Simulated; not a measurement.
**Formation energy and levels of the substitutional impurity Ge_Si in SiC (P6_3mc)**

Charge states of Ge_Si in SiC (P6_3mc), set against the band edges. Model: a cell of 108 host atoms with 1 Si taken out and 1 Ge put in.

Method: place-levels on r2SCAN runs: charge-transition levels and formation energies with image-charge correction and potential alignment at the atomic sites; PAW set soft_1.

The experiments to compare with:

For SiC, 6H (bulk crystal, literature), “Charge spill-out and work function of few-layer graphene on SiC(0001)” (2018, arxiv:1806.04908) quotes earlier work: band gap (indirect gap, experimental literature value) 3.03 eV [Literature value cited in passing in the theory part; temperature and measurement method …].

Report form: the programs' logs are mostly left out.

### 1. Starting point

The cell holds 108 atoms: 53 Si, 54 C and 1 Ge. Cell: a = 9.236 Å, b = 9.236 Å, c = 15.108 Å, α = 90.0°, β = 90.0°, γ = 120.0°. It derives from SiC (space group P6_3mc). Nearest the centre at fractional (0.667, 0.667, 0.500): Ge101 at 0.00 Å, C71 at 1.89 Å, C107 at 1.89 Å, C59 at 1.89 Å, C104 at 1.89 Å, Si77 at 3.08 Å, Si53 at 3.08 Å, Si5 at 3.08 Å.

The host's dielectric constants go in as inputs: (7.09, 7.09, 7.35) for the electrons alone, (10.43, 10.43, 10.95) with the ions, computed on the host (DFPT, PBEsol, on the r2SCAN cell), and a cell off the functional's own equilibrium shifts the ionic part.

The cell's shortest repeat is 9.2 Å.

### 2. The runs of each charge state

A transition level is the Fermi level at which two charge states cost the same, so each charge needs its own total energy, at its own relaxed structure.

Random displacements of about 0.05 Å break the site symmetry at the start, so that the relaxation can reach a distorted minimum if there is one. Forces are taken at one point at (¼, ¼, ¼). The cell holds 1 electron more than the neutral one, with a uniform background that keeps it neutral on the whole. The electron count is odd, so at least one spin is unpaired; this run locks the moment at 1 μB.

The sampling was tested on the host first: at the k-points planned (1x1x1 shifted 0.25 0.25 0.25) its energy lies -0.041 eV an atom from the dense-mesh value, a large miss, so this sampling is coarse for the host.

One state's input; the others differ in charge, spin, start and seed, and in occupations where the table says so.

Input file qm1_M1.relax/input.yaml:

```yaml
crystal:
  lattice:
    - [9.23599493, 0.0, 0.0]
    - [-4.61799746, 7.99860624, 0.0]
    - [0.0, 0.0, 15.1078644]
  atoms:
    - { symbol: Si, position: [0.11111111, 0.22222222, 0.8329854] }
    - { symbol: Si, position: [0.22222222, 0.11111111, 0.3329854] }
[... 2 atom lines left out ...]
    - { symbol: Si, position: [0.0, 0.0, 0.49972248] }
[... 17 atom lines left out ...]
    - { symbol: C, position: [0.22222222, 0.44444444, 0.54152848] }
[... 5 atom lines left out ...]
    - { symbol: Si, position: [0.0, 0.66666667, 0.49972248] }
[... 20 atom lines left out ...]
    - { symbol: Si, position: [0.55555556, 0.44444444, 0.3329854] }
    - { symbol: Si, position: [0.55555556, 0.44444444, 0.66650102] }
[... 1 atom line left out ...]
    - { symbol: Si, position: [0.33333333, 0.33333333, 0.49972248] }
[... 5 atom lines left out ...]
    - { symbol: C, position: [0.55555556, 0.44444444, 0.54152848] }
[... 2 atom lines left out ...]
    - { symbol: Si, position: [0.55555556, 0.77777778, 0.3329854] }
    - { symbol: Si, position: [0.55555556, 0.77777778, 0.66650102] }
[... 1 atom line left out ...]
    - { symbol: Si, position: [0.33333333, 0.66666667, 0.49972248] }
[... 5 atom lines left out ...]
    - { symbol: C, position: [0.55555556, 0.77777778, 0.54152848] }
[... 5 atom lines left out ...]
    - { symbol: Si, position: [0.66666667, 0.0, 0.49972248] }
[... 5 atom lines left out ...]
    - { symbol: C, position: [0.88888889, 0.11111111, 0.54152848] }
[... 5 atom lines left out ...]
    - { symbol: Si, position: [0.66666667, 0.33333333, 0.49972248] }
[... 5 atom lines left out ...]
    - { symbol: C, position: [0.88888889, 0.44444444, 0.54152848] }
[... 2 atom lines left out ...]
    - { symbol: Si, position: [0.88888889, 0.77777778, 0.3329854] }
    - { symbol: Si, position: [0.88888889, 0.77777778, 0.66650102] }
[... 1 atom line left out ...]
    - { symbol: Ge, position: [0.66666667, 0.66666667, 0.49972248] }
[... 2 atom lines left out ...]
    - { symbol: C, position: [0.66666667, 0.66666667, 0.37436694] }
[... 2 atom lines left out ...]
    - { symbol: C, position: [0.88888889, 0.77777778, 0.54152848] }
    - { symbol: C, position: [0.77777778, 0.88888889, 0.04152848] }
  host:
    repeats: [3, 3, 1]
    atoms:
      - { symbol: Si, position: [0.33333333, 0.66666667, 0.8329854] }
      - { symbol: Si, position: [0.66666667, 0.33333333, 0.3329854] }
      # ... 10 more atoms of the perfect host
total_charge: -1
basis:
  ecutwfc: 500
  xc_grid: 2
hamiltonian:
  xc: r2scan
  pseudopotentials: { kind: paw, paw: { folder: soft_1 } }
kpoints:
  mp_grid: { grid: [1, 1, 1], shift: [0.25, 0.25, 0.25] }
magnetization:
  spin_polarized: true
  initial_magnetization: 1
  spin_locking: { lock_magnetization: hard }
scf:
  occupations: { method: fixed }
  max_iter: 60
output:
  forces: true
  charged_corrections:
    epsilon: [7.09, 7.09, 7.35]
    static_epsilon: [10.43, 10.43, 10.95]
    defect_position: [0.666667, 0.666667, 0.499722]
relax:
  f_tol: 0.02
  max_steps: 80
  random_displacement: { amplitude: 0.05, seed: 9774 }
checkpoint:
  write: "../qm1_M1.relax.run"
  compress: false
  write_wavefunctions: true
  write_every: 100000
```

Launch:

```
dft run input.yaml --threads 4 --pin off --max-ram 15073MiB --backend cpu --events-out ev --progress --plain --runs-dir out
```

Defect states can disperse in a cell of this size, so the energy is taken again at a 2×2×2 shifted mesh, on the relaxed structure.

The run of this state that the levels use, under r2SCAN:

Input file qm1_M1.point/input.yaml:

```yaml
crystal:
  checkpoint: "../qm1_M1.relax.run"
  host: checkpoint
total_charge: -1
basis:
  ecutwfc: 500
  xc_grid: 2
hamiltonian:
  xc: r2scan
  pseudopotentials: { kind: paw, paw: { folder: soft_1 } }
kpoints:
  mp_grid: { grid: [2, 2, 2], shift: [0.5, 0.5, 0.5] }
magnetization:
  spin_polarized: true
  initial_magnetization: 1
  spin_locking: { lock_magnetization: hard }
scf:
  occupations: { method: fermi_dirac, width: 0.01 }
  max_iter: 60
output:
  forces: true
  eigenvalues: true
  charged_corrections:
    epsilon: [7.09, 7.09, 7.35]
    static_epsilon: [10.43, 10.43, 10.95]
    defect_position: [0.666667, 0.666667, 0.499722]
  eigenstates: { localisation: true }
  populations: true
  efg: {}
  band_densities: [{ bands: [v1, v1] }, { bands: [c1, c1] }]
  write_density: true
  write_potential: true
  volumetric_format: npy
checkpoint:
  read: "../qm1_M1.relax.run"
  write: "../qm1_M1.point.run"
  compress: false
  write_wavefunctions: false
  write_every: 100000
```

Relaxations under r2SCAN at one point at (¼, ¼, ¼); times on 4 threads of Arm Neoverse V1, shared host:

```tsv
charge	moment (μB)	occupations	outcome	steps	largest displacement against the far atoms (Å)	time
−1	1	fixed	converged	5	0.07	7.2 min
0	0	fixed	converged	6	0.07	3.2 min
+1	1	fixed	converged	6	0.08	7.5 min
```

Single points under r2SCAN at a 2×2×2 shifted mesh; times on 4 threads of Arm Neoverse V1, shared host:

```tsv
charge	moment (μB)	occupations	outcome	time
−1	1	fermi-dirac	converged	10 min
0	0	fermi-dirac	converged	3.9 min
+1	1	fermi-dirac	converged	8.3 min
```

Distances (Å) from Ge101 to the nearest atoms after relaxation with r2SCAN:

```tsv
charge	moment (μB)	1.	2.	3.	4.	5.	6.
−1	1	C 1.95	C 1.96	C 1.96	C 1.96	Si 3.09	Si 3.09
0	0	C 1.95	C 1.95	C 1.95	C 1.96	Si 3.09	Si 3.09
+1	1	C 1.95	C 1.95	C 1.95	C 1.96	Si 3.09	Si 3.09
```

### 3. Levels against the band edges, r2SCAN

A charged cell interacts with its images and the background, and its potential has another zero than the host's. place-levels removes the first by a point-charge model, screened by the static dielectric constant since the ions have relaxed around the charge, and the second by comparing potentials at atoms far from the defect.

The host is a run of the defect-free crystal in the same cutoffs, grids and k-points, so that basis and sampling errors cancel in part in the differences. The host is run in a cell of 12 atoms on a matching mesh. Its band edges are searched through the zone by a band path, so the gap is smaller than, or equal to, that on the mesh. Chemical potentials are energies per atom of Si (diamond) and Ge (diamond), run with the same functional and cutoff.

Input file levels.point.yaml:

```yaml
host:
  run: host.point.run
states: [qm1_M1.point.run, q0.point.run, qp1_M1.point.run]
geometry_from:
  qm1_M1.point.run: qm1_M1.relax.run
  q0.point.run: q0.relax.run
  qp1_M1.point.run: qp1_M1.relax.run
  host.point.run: host.relax.run
chemical_potentials:
  Si:
    energy: -639.06578
    dataset: <sha256 of the dataset>
  Ge:
    energy: -4302.915218
    dataset: "<sha256 of the dataset>"
epsilon: [7.09, 7.09, 7.35]
static_epsilon: [10.43, 10.43, 10.95]
vertical:
  - { from: qm1_M1.point.run, to: qm1_M1.point_neutral.run }
  - { from: qp1_M1.point.run, to: qp1_M1.point_neutral.run }
```

Launch:

```
dft place-levels levels.point.yaml -- --threads 4 --pin off --max-ram 15073MiB
```

It took 0.47 s on 4 threads of Arm Neoverse V1, shared host.

Levels between the charges placed, in eV above the valence top:

```tsv
	gap (eV)	(+1/0)	(0/−1)
r2SCAN	2.37	0.00	2.40
```

Corrections by state:

```tsv
charge	moment (μB)	image terms and alignment (eV)	band filling (eV)	ε used	over the lowest of its charge, as the program ranks them, band filling apart (eV)
+1	1.0	0.138	-0.233	principal values (10.43, 10.43, 10.95)	0.000
0	0.0	0.000	-	-	0.000
−1	1.0	0.030	-0.383	principal values (10.43, 10.43, 10.95)	0.000
```

The charged structures listed were also run neutral, and place-levels reads from each pair, by the potential or the spins, how wide the charge is by which they differ; that can be the carrier of either run.

```tsv
charge	rms radius (Å)	spread where it is widest against the cell (Å)	wide from (Å)	reading
+1	8.0	3.67	1.39	wide
−1	8.1	3.86	1.39	wide
```

The neutral runs of these pairs need not share the spin of the lowest neutral state, and very wide values only mean spread over the cell.

From the program's caveats on the states, each cut to its opening words:

- charge +1 (1 μB): it parts from the run at its places by a charge that spreads by about 3.7 Å along one vector (1.4 Å or more is wide), by its potential at epsilon [7.09, 7.09, [...]
- charge +1 (1 μB): a band-filling correction moves a carrier to the host's band edge, which changes its energy by -0.233 eV
- charge +1 (1 μB): its alignment with the host at atomic sites is doubtful: the mean over the far sites moves by +0.0891 eV from their farther parts to their nearer, more than [...]
- charge +1 (1 μB): its moments are held at its close (magnetization.spin_locking), by a field of 0.059 eV a Bohr magneton, and its energy and levels are of the state that this [...]
- charge +1 (1 μB), −1 (1 μB): flagged: stability check not made
- charge −1 (1 μB): it parts from the run at its places by a charge that spreads by about 3.9 Å along one vector (1.4 Å or more is wide), by its potential at epsilon [7.09, 7.09, [...]
- charge −1 (1 μB): a band-filling correction moves a carrier to the host's band edge, which changes its energy by -0.383 eV
- charge −1 (1 μB): its alignment with the host at atomic sites is doubtful: the mean over the far sites moves by -0.0856 eV from their farther parts to their nearer, more than [...]
- charge −1 (1 μB): the host's ions (past the first shell or, of a walk that freed a part, those that it held) aren't shown at rest: they stand up to 0.025 Å off their sites, 0.62 [...]
- charge −1 (1 μB): its sublattices stand up to 0.0112 Å off the host's, which by the two runs' forces adds about +0.02 eV to its energy against the host's, and moves the band [...]
- charge −1 (1 μB): its moments are held at its close (magnetization.spin_locking), by a field of 0.045 eV a Bohr magneton, and its energy and levels are of the state that this [...]

The host's formation energy from the elements is -0.356 eV per atom; it sets how far the chemical potentials can move.

Formation energies (eV), C-rich (Δμ(C) = 0.00 eV, Δμ(Si) = -0.71 eV, Δμ(Ge) = 0.00 eV):

```tsv
charge	Fermi level at the valence top	at the conduction bottom
+1	0.68	3.05
0	0.68	0.68
−1	3.08	0.71
```

Formation energies (eV), Si-rich (Δμ(Si) = 0.00 eV, Δμ(C) = -0.71 eV, Δμ(Ge) = 0.00 eV):

```tsv
charge	Fermi level at the valence top	at the conduction bottom
+1	1.39	3.76
0	1.39	1.39
−1	3.79	1.43
```

### 4. The same at the relaxations' own k-points

The relaxations' own energies give the levels at their sampling, for comparison.

Input file levels.relax_mesh.yaml:

```yaml
host:
  run: host.relax.run
states: [qm1_M1.relax.run, q0.relax.run, qp1_M1.relax.run]
chemical_potentials:
  Si:
    energy: -639.06578
    dataset: <sha256 of the dataset>
  Ge:
    energy: -4302.915218
    dataset: "<sha256 of the dataset>"
```

Launch:

```
dft place-levels levels.relax_mesh.yaml -- --threads 4 --pin off --max-ram 15073MiB
```

It took 0.15 s on 4 threads.

Levels between neighbouring charges, in eV above the valence top:

```tsv
	gap (eV)	(+1/0)	(0/−1)
one point at (¼, ¼, ¼)	2.38	-0.02	2.42
a 2×2×2 shifted mesh	2.37	0.00	2.40
```

Going from one point at (¼, ¼, ¼) to a 2×2×2 shifted mesh moves formation energies against the elements by up to 0.01 eV; band-filling terms, which differ between samplings, are in these energies.

### 5. Summary of results

| Quantity | Value |
| --- | --- |
| gap of the host | 2.37 eV (r2SCAN) |
| level (plus 1/0) | 0.00 eV above the valence top (-0.23 eV above the valence top without the band-filling term) |
| level (0/minus 1) | 2.40 eV above the valence top, past the conduction bottom (2.78 eV above the valence top without the band-filling term) |
| lowest of the charges placed, just above the valence top (0.02 eV) | 0 |
| lowest of the charges placed, just below the conduction bottom (0.02 eV) | 0 |
| lowest formation energy at mid-gap of the charges run, C-rich | 0.68 eV |
| lowest formation energy at mid-gap of the charges run, Si-rich | 1.39 eV |

Of the charges placed (−1, 0 and +1), 0 is the lowest from 0.02 eV above the valence top to 0.02 eV below the conduction bottom, a gap of 2.37 eV. States placed: +1 at 1 μB; 0 at 0 μB; −1 at 1 μB. Other spin states or structures, where not listed, weren't placed. The program finds carriers beyond a band edge of the host and adds a band-filling term at charge −1 (-0.38 eV) and +1 (-0.23 eV); steps to such a charge show no bound level, and a defect level inside a band would be read the same way. Ge is taken at its element; compounds, which aren't counted here, bound the chemical potentials and would shift these formation energies. Going from one point at (¼, ¼, ¼) to a 2×2×2 shifted mesh moves formation energies against the elements by up to 0.01 eV; band-filling terms, which differ between samplings, are in these energies. The program doubts the alignment of potentials for at least one state, a sign that the cell is small. Keep in mind: r2SCAN makes the gap too small and tends to spread out bound carriers; force components of up to 0.20 eV/Å remain in a run at the final settings.

Calculation against experiment:

```
                             quantity  measured           r2SCAN
band gap (least gap of the host) (eV)      3.03  2.37 (-0.66 eV)
```

Measured values from arxiv:1806.04908 (2018).

Verdict: The band gap is off by -0.66 eV: a clear miss. Local and semilocal functionals usually give gaps below the measured ones. Zero-point and thermal motion shift the measured gap.

[Logs are printed without paths, hosts, clocks, repeated set-up lines and the standing remarks that a program may print on its own settings, such as how far it seeks lower states.]

[Hosts, paths, dates, database ids (printed as entryN), source tags and the programs' standing remarks are cut or masked in the printed files.]

[Where a table of states has a column of steps, it counts the stored structures, which are thinned; the runs took as many ionic steps or more.]

[A defect's name tells the site on which it was built; relaxed atoms can leave that site.]

[For some hosts the program warned that the k-mesh of the response run may be too coarse for force constants and the static dielectric constant; such warnings are not shown here.]
